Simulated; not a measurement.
## Magnetic state of BaMn2Bi2 from several starts

A self-consistent run ends on one state, which hangs on the start. Several orders of BaMn2Bi2 are therefore started and their energies compared.

Method: PBE; plane-wave spin-polarised DFT, collinear, PAW, self-consistent single point; PAW set soft_1.

## Step 1: Starting point

Symmetry: I4/mmm, No. 139, tetragonal system. Conventional cell: a = 4.493 Å, b = 4.493 Å, c = 14.556 Å, α = 90.00°, β = 90.00°, γ = 90.00°. Ba has 8 Bi at 3.72 Å nearest. Nearest to Mn lie 4 Bi at 2.82 Å. Bi has 4 Mn at 2.82 Å and 4 Ba at 3.72 Å nearest. Farther neighbours are not listed.

## Step 2: Start 1: ferro ++

The first start has every moment pointing the same way.

Contents of input.yaml:

```yaml
crystal:
  lattice:
    - [-2.2462852742, 2.2462852742, 7.2781801451]
    - [2.2462852742, -2.2462852742, 7.2781801451]
    - [2.2462852742, 2.2462852742, -7.2781801451]
  atoms:
    - { symbol: Ba, position: [0.0, 0.0, 0.0] }
    - { symbol: Mn, position: [0.25, 0.75, 0.5], spin: 3.5 }
    - { symbol: Mn, position: [0.75, 0.25, 0.5], spin: 3.5 }
    - { symbol: Bi, position: [0.366788, 0.366788, 0.0] }
    - { symbol: Bi, position: [0.633212, 0.633212, 0.0] }
magnetization:
  spin_polarized: true
kpoints:
  mp_grid: { grid: [10, 10, 10] }
hamiltonian:
  xc: pbe
  pseudopotentials: { kind: paw, paw: { folder: soft_1 } }
scf:
  occupations: { method: fermi_dirac, width: 0.05 }
  lower_state_search: "off"
checkpoint:
  write: ground.run
  compress: false
  write_wavefunctions: false
  write_every: 100000
```

On the command line:

```sh
$ dft run input.yaml --threads 4 --pin off --max-ram 8192MiB --backend cpu --events-out ev --progress --plain --runs-dir out
```

Numbers of over 12 decimals in the logs are rounded to 6 here.

Log:

```text
basis.fft_grid_basis auto: the FFT boxes are laid along the combinations [[1, 0, 1], [0, 1, 1], [0, 0, 1]] of the cell's own vectors, 4.493, 4.493 and 7.941 Å long. The dense box has 32×32×54 points. Along the cell's own vectors, as sized, it would have 54×54×54, 2.85 times as many. Of the 16 symmetry operations that the crystal satisfies within crystal.symmetry.tolerance (time reversal apart; of a slab, those that k [...]
Engine: dft, aarch64-unknown-linux-gnu
Pseudopotentials: kind: paw
Pseudopotential: Ba, paw, valence charge 10, recommended cutoff 420 eV (normal), soft_1/Ba.paw
Pseudopotential: Mn, paw, valence charge 15, recommended cutoff 420 eV (normal), soft_1/Mn.paw
Pseudopotential: Bi, paw, valence charge 15, recommended cutoff 420 eV (normal), soft_1/Bi.paw
Functional definition: PBE
  parameter kappa = 0.804
  parameter beta = 0.066725
  exchange = pbe_x(kappa = kappa, mu = beta*pi^2/3)
  correlation = pbe_c(beta = beta)
Crystal: 5 atoms, lattice volume = 146.897 Å³
Basis set: ecut = 420 eV, 2873 PW (Γ), FFT grids on a1+a3, a2+a3, a3
Bands: 47, of which v1, the nominal top of the filled ones, is band 35 counted from 1 (34 counted from 0)
Symmetry: 16 space group operations
Space group: I4/mmm (ITA 139), of the structure as read, at distance tolerance 5.3e-5 Å
Magnetic group: BNS 139.531 (UNI 1191), of the structure as read, at distance tolerance 5.3e-5 Å
k-points: 102 of 1000
Non-local potential: Ba, projectors of the file, l = 0: 3, l = 1: 2, l = 2: 2, l = 3: 2
Non-local potential: Mn, projectors of the file, l = 0: 3, l = 1: 2, l = 2: 3, l = 3: 1
Non-local potential: Bi, projectors of the file, l = 0: 2, l = 1: 2, l = 2: 2, l = 3: 1
PAW form: soft (Blöchl's): semilocal exchange-correlation on the pseudo side does not see the compensation charge
PAW one-centre angular grid: Ba, 194 points (default); XC on 64 Gauss nodes
PAW one-centre angular grid: Mn, 590 points (default); XC on 64 Gauss nodes
PAW one-centre angular grid: Bi, 590 points (default); XC on 64 Gauss nodes
Initial density: superposition of atomic densities (chi_scale 0.1, normalization cell, long waves kept (reshape's long-wave potential 0.02 eV rms))
Starting moments: Σ|m| = 7 μB on 2 of 5 sites
Initial wavefunctions: pseudopotential atomic-orbital guess
Functional: x = pbe(κ = 0.804, μ = 0.219515), c = pbe(β = 0.066725)
SCF iter   1: F=—  HF=-38548.902224 eV  |F-HF|=—  |Δ(HF+E_count)|=         —  Δρ=6.36e-2 (↑5.23e-2 ↓6.36e-2)  dr2=2.59e1  dr2_m=9.68e-2  M=5.840 μB ∫|m|=6.527 μB  β_m=0.30  ethr=3.10e-3  ⟨swp⟩=11.3  Hψ=47208  notcnv=0  defer=55
preconditioner: auto → Kerker (q_TF=auto, 2.411 Å⁻¹)  [metal: Δε(μ)=0.001 eV  Ē_g=13.289 eV  σ=0.050 eV  W_gap=0.01  n_scr=32 (ndim 8)  ℏωp=22.1 eV  f_vac=0.000  D(μ)=6.44/eV (n_scr^D=54)]
spin=Collinear: Kerker preconditioning applied to the charge; magnetization (m = ρ↑ − ρ↓) channel mixes plain (no charge-response kernel on spin).
SCF iter   2: F=—  HF=-38547.078319 eV  |F-HF|=—  |Δ(HF+E_count)|=    1.82e0  Δρ=3.72e-2 (↑1.35e-2 ↓3.72e-2)  dr2=5.22e0  dr2_m=3.90e-1  M=7.780 μB ∫|m|=8.170 μB  β_m=0.30  ethr=3.10e-3  ⟨swp⟩=3.1  Hψ=22065  notcnv=0  defer=462
Mixer restart at iter 2: flushing history
spin-set hold released at iteration 2 (the charge has settled, or the pull on large starting moments outlasts its swing): the magnetisation degrees of freedom join the quasi-Newton model from the next iteration; the mixer history was flushed
SCF iter   3: F=—  HF=-38546.538602 eV  |F-HF|=—  |Δ(HF+E_count)|=   5.40e-1  Δρ=2.01e-2 (↑2.01e-2 ↓1.01e-2)  dr2=1.23e0  dr2_m=1.88e-1  M=7.455 μB ∫|m|=7.926 μB  β_m=0.32  ethr=3.10e-3  ⟨swp⟩=3.1  Hψ=16432  notcnv=0  defer=515
SCF iter   4: F=—  HF=-38546.403259 eV  |F-HF|=—  |Δ(HF+E_count)|=   1.35e-1  Δρ=1.44e-2 (↑1.25e-2 ↓1.44e-2)  dr2=6.21e-1  dr2_m=1.94e-1  M=7.796 μB ∫|m|=8.220 μB  β_m=0.25  ethr=1.76e-3  ⟨swp⟩=2.0  Hψ=11246  notcnv=0  defer=512
SCF iter   5: F=—  HF=-38546.350327 eV  |F-HF|=—  |Δ(HF+E_count)|=   5.29e-2  Δρ=1.04e-2 (↑7.37e-3 ↓1.04e-2)  dr2=3.02e-1  dr2_m=8.86e-2  M=8.053 μB ∫|m|=8.450 μB  β_m=0.58  ethr=8.87e-4  ⟨swp⟩=3.0  Hψ=12816  notcnv=0  defer=435
SCF iter   6: F=—  HF=-38546.326585 eV  |F-HF|=—  |Δ(HF+E_count)|=   2.37e-2  Δρ=1.57e-3 (↑1.49e-3 ↓1.57e-3)  dr2=4.85e-2  dr2_m=1.22e-4  M=8.339 μB ∫|m|=8.721 μB  β_m=0.59  ethr=4.31e-4  ⟨swp⟩=3.4  Hψ=15938  notcnv=0  defer=436
SCF iter   7: F=—  HF=-38546.323431 eV  |F-HF|=—  |Δ(HF+E_count)|=   3.15e-3  Δρ=7.50e-4 (↑7.50e-4 ↓5.71e-4)  dr2=6.59e-3  dr2_m=2.84e-4  M=8.278 μB ∫|m|=8.669 μB  β_m=0.80  ethr=6.92e-5  ⟨swp⟩=1.2  Hψ=9940  notcnv=0  defer=436
SCF iter   8: F=—  HF=-38546.323183 eV  |F-HF|=—  |Δ(HF+E_count)|=   2.48e-4  Δρ=2.95e-4 (↑2.02e-4 ↓2.95e-4)  dr2=3.23e-4  dr2_m=4.73e-5  M=8.230 μB ∫|m|=8.628 μB  β_m=0.89  ethr=9.42e-6  ⟨swp⟩=1.8  Hψ=9836  notcnv=0  defer=435
SCF iter   9: F=—  HF=-38546.323242 eV  |F-HF|=—  |Δ(HF+E_count)|=   5.86e-5  Δρ=1.69e-4 (↑1.32e-4 ↓1.69e-4)  dr2=1.26e-4  dr2_m=1.49e-6  M=8.231 μB ∫|m|=8.627 μB  β_m=0.95  ethr=4.61e-7  ⟨swp⟩=2.0  Hψ=12485  notcnv=0  defer=435
SCF iter  10: F=—  HF=-38546.323247 eV  |F-HF|=—  |Δ(HF+E_count)|=   5.17e-6  Δρ=6.06e-5 (↑6.06e-5 ↓4.34e-5)  dr2=2.23e-5  dr2_m=5.34e-7  M=8.228 μB ∫|m|=8.624 μB  β_m=0.97  ethr=1.79e-7  ⟨swp⟩=2.0  Hψ=11066  notcnv=0  defer=434
SCF iter  11: F=—  HF=-38546.323248 eV  |F-HF|=—  |Δ(HF+E_count)|=   4.54e-7  Δρ=3.26e-5 (↑2.40e-5 ↓3.26e-5)  dr2=7.97e-6  dr2_m=5.42e-8  M=8.229 μB ∫|m|=8.625 μB  β_m=0.99  ethr=3.19e-8  ⟨swp⟩=1.2  Hψ=9482  notcnv=0  defer=434
SCF iter  12: F=—  HF=-38546.323247 eV  |F-HF|=—  |Δ(HF+E_count)|=   5.60e-7  Δρ=4.47e-6 (↑4.47e-6 ↓4.15e-6)  dr2=1.21e-7  dr2_m=1.42e-8  M=8.230 μB ∫|m|=8.625 μB  β_m=0.99  ethr=1.14e-8  ⟨swp⟩=1.9  Hψ=10214  notcnv=0  defer=434
SCF iter  13: F=-38546.323247 eV  HF=-38546.323247 eV  |F-HF|=1.75e-8  |Δ(HF+E_count)|=   1.91e-8  Δρ=2.99e-6 (↑1.70e-6 ↓2.99e-6)  dr2=3.85e-8  dr2_m=5.04e-9  M=8.230 μB ∫|m|=8.625 μB  ethr=1.43e-10  ⟨swp⟩=2.5  Hψ=17838  notcnv=0
SCF 1 converged in 13 iterations: F = -38546.323247 eV  dr2 = 3.85e-8
  greatest PAW one-centre occupation: 1.000 electrons in one spin orbital (limit 2), on the Mn atom at site 2 (counted from 0), in its partial waves of l = 0
SCF converged after 13 iterations
Magnetization: 8.2298 μB (39.1149 up, 30.8851 down)
Absolute magnetization: 8.6435 μB (∫|ρ↑−ρ↓|, with the PAW one-centre terms)
Spin contamination: 0.2782 ħ² per cell (⟨S²⟩ above its minimum at these occupations)
Per-site moments (μB) at R_I (Å): [(0.055393, 1.535234), (3.885646, 1.162037), (3.885646, 1.162037), (-0.048617, 1.162037), (-0.048617, 1.162037)]
Free energy (F): -38546.323247 eV
Harris-Foulkes:  -38546.323247 eV  (|F-HF|=1.75e-8)
Internal energy: -38546.279559 eV  (E = F + TS)
E sigma→0 (E₀):  -38546.301403 eV
Entropy (-TS):   -0.043688 eV (-8.738 meV/atom)
Fermi energy:    10.357786 eV
--- Per-component energies (eV) ---
  E_band       = -850.540088
  E_kinetic    = 1299.394405
  E_local      = -9638.320561  (includes V_loc(G=0)·N_el)
  E_nonlocal   = 1841.528790
  E_hartree    = 3829.816405
  E_xc         = -712.348761
  E_vxc        = -660.252726  (∫ρ·V_xc dr)
  E_paw        = -29191.003621  (= ΣΔE_a)
  E_vpaw       = -1352.531145  (= ΣTr[D̂ρ^β])
  E_aug_tail   = 0.000633  (compensation charges beyond the density's cutoff)
  E_ewald      = -5975.346849
  E_smearing   = -0.043688  (= −TS)
  E_closure    = -0.000000  (closes the sum)
  Σ components = -38546.323247   (vs F -38546.323247, Δ=0.00e0)
```

Wall time 21 s (4 threads of Arm Neoverse V2, shared host); peak memory 1.1 GiB; 81 s of CPU time.

Site moment by atom:

```csv
atom,site moment (μB)
Ba1,0.06
Mn2,3.89
Mn3,3.89
Bi4,-0.05
Bi5,-0.05
```

The run ends ferromagnetic, with moments up to 3.89 μB.

## Step 3: Order 2, typed as antiferro q=(0,0,1/2) +−+−

Wavevectors q are in fractions of the reciprocal vectors of the first cell as typed.

Now an order with opposed moments, at the same cutoff and smearing.

The cell is doubled to 10 atoms to hold this order.

input.yaml, the sections that differ from step 2:

```yaml
crystal:
  lattice:
    - [-2.2462852742, 2.2462852742, 7.2781801451]
    - [2.2462852742, -2.2462852742, 7.2781801451]
    - [4.4925705484, 4.4925705484, -14.5563602902]
  atoms:
    - { symbol: Ba, position: [0.0, 0.0, 0.0] }
    - { symbol: Ba, position: [0.0, 0.0, 0.5] }
    - { symbol: Mn, position: [0.25, 0.75, 0.25], spin: 3.5 }
    - { symbol: Mn, position: [0.25, 0.75, 0.75], spin: -3.5 }
    - { symbol: Mn, position: [0.75, 0.25, 0.25], spin: 3.5 }
    - { symbol: Mn, position: [0.75, 0.25, 0.75], spin: -3.5 }
    - { symbol: Bi, position: [0.366788, 0.366788, 0.0] }
    - { symbol: Bi, position: [0.366788, 0.366788, 0.5] }
    - { symbol: Bi, position: [0.633212, 0.633212, 0.0] }
    - { symbol: Bi, position: [0.633212, 0.633212, 0.5] }
kpoints:
  mp_grid: { grid: [10, 10, 5] }
output:
  write_density: true
  write_potential: true
  elf: true
  volumetric_format: npy
# magnetization, hamiltonian, scf, checkpoint: as in step 2
```

Log:

```text
[...]
Crystal: 10 atoms, lattice volume = 293.794 Å³
Basis set: ecut = 420 eV, 5719 PW (Γ)
Bands: 93, of which v1, the nominal top of the filled ones, is band 70 counted from 1 (69 counted from 0)
Symmetry: 8 space group operations
[...]
k-points: 93 of 500
[...]
Starting moments: Σ|m| = 14 μB on 4 of 10 sites
Starting magnetic order: antiferromagnet; a translation exchanges its spin sublattices: spin-degenerate at every k-point
[...]
SCF iter   1: F=—  HF=-77097.814982 eV  |F-HF|=—  |Δ(HF+E_count)|=         —  Δρ=5.65e-2 (↑5.65e-2 ↓5.65e-2)  dr2=4.80e1  dr2_m=1.02e-1  M=0.000 μB ∫|m|=13.120 μB  β_m=0.30  ethr=3.10e-3  ⟨swp⟩=6.8  Hψ=35910  notcnv=0  defer=417
[...]
SCF iter  13: F=-77093.313496 eV  HF=-77093.313496 eV  |F-HF|=1.13e-8  |Δ(HF+E_count)|=   1.38e-8  Δρ=1.14e-6 (↑1.14e-6 ↓1.14e-6)  dr2=2.89e-8  dr2_m=1.32e-9  M=0.000 μB ∫|m|=17.004 μB  ethr=7.14e-11  ⟨swp⟩=11.6  Hψ=31416  notcnv=0
SCF 1 converged in 13 iterations: F = -77093.313496 eV  dr2 = 2.89e-8
[...]
SCF converged after 13 iterations
Magnetization: 0.0000 μB (70.0000 up, 70.0000 down)
Absolute magnetization: 17.0299 μB (∫|ρ↑−ρ↓|, with the PAW one-centre terms)
[...]
Per-site moments (μB) at R_I (Å): [(7.240069766453664e-16, 1.535234), (-5.340975516360256e-16, 1.535234), (3.904663, 1.162037), (-3.904663, 1.162037), (3.904663, 1.162037), (-3.904663, 1.162037), (-3.604584112955832e-17, 1.162037), (-1.7863304976520083e-16, 1.162037), (1.2641231071767961e-16, 1.162037), (-1.1798257024493098e-16, 1.162037)]
Free energy (F): -77093.313496 eV
[...]
Internal energy: -77093.297123 eV  (E = F + TS)
E sigma→0 (E₀):  -77093.305310 eV
Entropy (-TS):   -0.016374 eV (-1.637 meV/atom)
Fermi energy:    10.407665 eV
[...]
--- Band table (eV; the first three rows and the last of 186) ---
  k-point 0 ↑: bands = [... 66 lower, 9.2266, 9.2720, 10.0196, 10.0237, 10.5393, 10.7763, 10.8570, 11.0350, ... 19 higher]
  k-point 1 ↑: bands = [... 66 lower, 9.0986, 9.3170, 9.7759, 10.3357, 10.4853, 10.9085, 10.9150, 11.0615, ... 19 higher]
  k-point 2 ↑: bands = [... 66 lower, 8.9561, 9.4733, 9.4937, 10.4200, 10.6183, 10.9366, 11.1735, 11.2302, ... 19 higher]
  k-point 92 ↓: bands = [... 66 lower, 8.9800, 9.1910, 9.4649, 9.5647, 10.6559, 10.8366, 10.9072, 11.1068, ... 19 higher]
```

It took 52 s on 4 threads; peak memory 3 GiB.

Site moment by atom:

```csv
atom,site moment (μB)
Ba1,0.00
Ba2,0.00
Mn3,3.90
Mn4,-3.90
Mn5,3.90
Mn6,-3.90
Bi7,0.00
Bi8,0.00
Bi9,0.00
Bi10,0.00
```

The run ends antiferromagnetic, with moments up to 3.90 μB, 66.7 meV an atom below the first run in free energy.

## Step 4: Run 3 (antiferro +−)

The density is converged from the given moments; the state reached depends on that start.

input.yaml, the sections that differ from step 3:

```yaml
crystal:
  lattice:
    - [-2.2462852742, 2.2462852742, 7.2781801451]
    - [2.2462852742, -2.2462852742, 7.2781801451]
    - [2.2462852742, 2.2462852742, -7.2781801451]
  atoms:
    - { symbol: Ba, position: [0.0, 0.0, 0.0] }
    - { symbol: Mn, position: [0.25, 0.75, 0.5], spin: 3.5 }
    - { symbol: Mn, position: [0.75, 0.25, 0.5], spin: -3.5 }
    - { symbol: Bi, position: [0.366788, 0.366788, 0.0] }
    - { symbol: Bi, position: [0.633212, 0.633212, 0.0] }
kpoints:
  mp_grid: { grid: [10, 10, 10] }
# magnetization, hamiltonian, scf, checkpoint: as in step 3
# output: removed
```

Log:

```text
[...]
Crystal: 5 atoms, lattice volume = 146.897 Å³
Basis set: ecut = 420 eV, 2873 PW (Γ), FFT grids on a1+a3, a2+a3, a3
Bands: 47, of which v1, the nominal top of the filled ones, is band 35 counted from 1 (34 counted from 0)
Symmetry: 8 space group operations
[...]
k-points: 102 of 1000 (time reversal used)
[...]
Per-site moments (μB) at R_I (Å): [(-2.3955298693444106e-7, 1.535234), (3.906794, 1.162037), (-3.906792, 1.162037), (-4.874579988448861e-7, 1.162037), (-4.874579989948228e-7, 1.162037)]
Free energy (F): -38546.870658 eV
[...]
Internal energy: -38546.868874 eV  (E = F + TS)
E sigma→0 (E₀):  -38546.869766 eV
Entropy (-TS):   -0.001784 eV (-0.357 meV/atom)
Fermi energy:    10.428580 eV
[...]
[key lines of the parts left out:]
SCF converged after 13 iterations
Magnetization: 0.0000 μB (35.0000 up, 35.0000 down)
```

It took 36 s on 4 threads; peak memory 1.1 GiB; 2.4 min of CPU time.

Site moment by atom:

```csv
atom,site moment (μB)
Ba1,0.00
Mn2,3.91
Mn3,-3.91
Bi4,0.00
Bi5,0.00
```

The run ends antiferromagnetic, with moments up to 3.91 μB, 109 meV an atom below the first run in free energy.

## Step 5: Order 4, typed as antiferro q=(0,1/2,0) +−+−

A self-consistent run from these starting moments shows which magnetic state they lead to.

This order needs a doubled cell of 10 atoms.

input.yaml, the sections that differ from step 4:

```yaml
crystal:
  lattice:
    - [-2.2462852742, 2.2462852742, 7.2781801451]
    - [4.4925705484, -4.4925705484, 14.5563602902]
    - [2.2462852742, 2.2462852742, -7.2781801451]
  atoms:
    - { symbol: Ba, position: [0.0, 0.0, 0.0] }
    - { symbol: Ba, position: [0.0, 0.5, 0.0] }
    - { symbol: Mn, position: [0.25, 0.375, 0.5], spin: 3.5 }
    - { symbol: Mn, position: [0.25, 0.875, 0.5], spin: -3.5 }
    - { symbol: Mn, position: [0.75, 0.125, 0.5], spin: 3.5 }
    - { symbol: Mn, position: [0.75, 0.625, 0.5], spin: -3.5 }
    - { symbol: Bi, position: [0.366788, 0.183394, 0.0] }
    - { symbol: Bi, position: [0.366788, 0.683394, 0.0] }
    - { symbol: Bi, position: [0.633212, 0.316606, 0.0] }
    - { symbol: Bi, position: [0.633212, 0.816606, 0.0] }
kpoints:
  mp_grid: { grid: [10, 5, 10] }
# magnetization, hamiltonian, scf, checkpoint: as in step 4
```

Log:

```text
[...]
Crystal: 10 atoms, lattice volume = 293.794 Å³
Basis set: ecut = 420 eV, 5729 PW (Γ), FFT grids on a1+a3, a2+2a3, a3
Bands: 93, of which v1, the nominal top of the filled ones, is band 70 counted from 1 (69 counted from 0)
Symmetry: 4 space group operations
[...]
k-points: 141 of 500
[...]
Starting moments: Σ|m| = 14 μB on 4 of 10 sites
[...]
Free energy (F): -77093.202235 eV
[...]
Internal energy: -77093.156460 eV  (E = F + TS)
E sigma→0 (E₀):  -77093.179347 eV
Entropy (-TS):   -0.045775 eV (-4.578 meV/atom)
Fermi energy:    10.424866 eV
[...]
[key lines of the parts left out:]
SCF converged after 13 iterations
Magnetization: 0.0000 μB (70.0000 up, 70.0000 down)
```

Wall time 58 s (4 threads); peak memory 3.8 GiB.

The run ends antiferromagnetic, with moments up to 3.91 μB, 55.6 meV an atom below the first run in free energy.

## Step 6: The states side by side

Lowest of the starts tried; no proof of the ground state. Ranking, by row:

```csv
typed order,final state,order kept,energy over the lowest (meV an atom),energy (meV a magnetic atom),largest moment (μB),net moment (μB a cell),atoms
antiferro +-,antiferromagnetic,yes,0,0,3.907,0,5
"antiferro q=(0,0,1/2) +-+-",antiferromagnetic,yes,42.78,107,3.905,0,10
"antiferro q=(0,1/2,0) +-+-",antiferromagnetic,yes,53.91,134.8,3.911,0,10
ferro ++,ferromagnetic,yes,109.5,273.7,3.886,8.23,5
```

## Step 7: Do the couplings give these energies?

Couplings from a run on the lowest state (constrained moments), the nearest shells, then any above a tenth of the largest J:

```csv
pair,distance (Å),mean J (meV),range within the shell (meV)
Mn–Mn,3.18,-39.7,0
Mn–Mn,4.49,-13.5,0
Mn–Mn,6.35,0.0654,0
Mn–Mn,7.10,0.469,0
Mn–Mn,7.28,-6.08,0
Mn–Mn,7.94,-1.01,0
Mn–Mn,8.55,-0.530,0.80
Mn–Mn,8.99,0.449,0
```

With E = −Σ J e·e over ordered pairs, summed pair by pair out to 11.56 Å, the orders cost (meV a magnetic atom):

```csv
typed order,self-consistent,from the couplings
antiferro +-,0.0,0.0
"antiferro q=(0,0,1/2) +-+-",107.0,62.2
"antiferro q=(0,1/2,0) +-+-",134.8,111.6
ferro ++,273.7,342.0
```

## Step 8: What came out

```yaml
lowest_state_found: antiferromagnetic (typed antiferro +−)
largest_site_moment_in_that_state: 3.91 μB
net_moment_a_cell_in_that_state: 0 μB
next_state: antiferromagnetic, 107 meV a magnetic atom higher
```

Of the runs that finished, the antiferromagnetic state from the start «antiferro +−» lies lowest, with moments up to 3.91 μB, 107 meV a magnetic atom below the next, another antiferromagnetic state. The moments on Mn change by no more than 1 % between the orders, so they keep their size. The couplings rank the orders as the self-consistent runs do; the largest miss is 68.3 meV, on an order at 274 meV.

What this leaves open: Only free energies at a smearing of 0.05 eV are compared; with states at the Fermi level the differences shift at zero width. Only 4 distinct collinear end states were compared; further patterns, canted and longer-period orders are not in the ranking. The cell is a computed entry of a database, at its computed volume; whether it is the phase that this substance takes at low temperature was not checked, so the results belong to this structure alone. The program's own search for lower states was off in the run that this rests on.

[Logs and program files are shortened in this print: banners, set-up blocks, solver, clock and traceback lines can be left out without a mark of their own.]

[Logs are printed without paths, hosts, clocks, repeated set-up lines and the standing remarks that a program may print on its own settings, such as how far it seeks lower states.]

[Hosts, paths, dates, database ids (printed as entryN), source tags and the programs' standing remarks are cut or masked in the printed files.]

[Where a cell is said to come from a database of computed structures, the database is the Materials Project.]
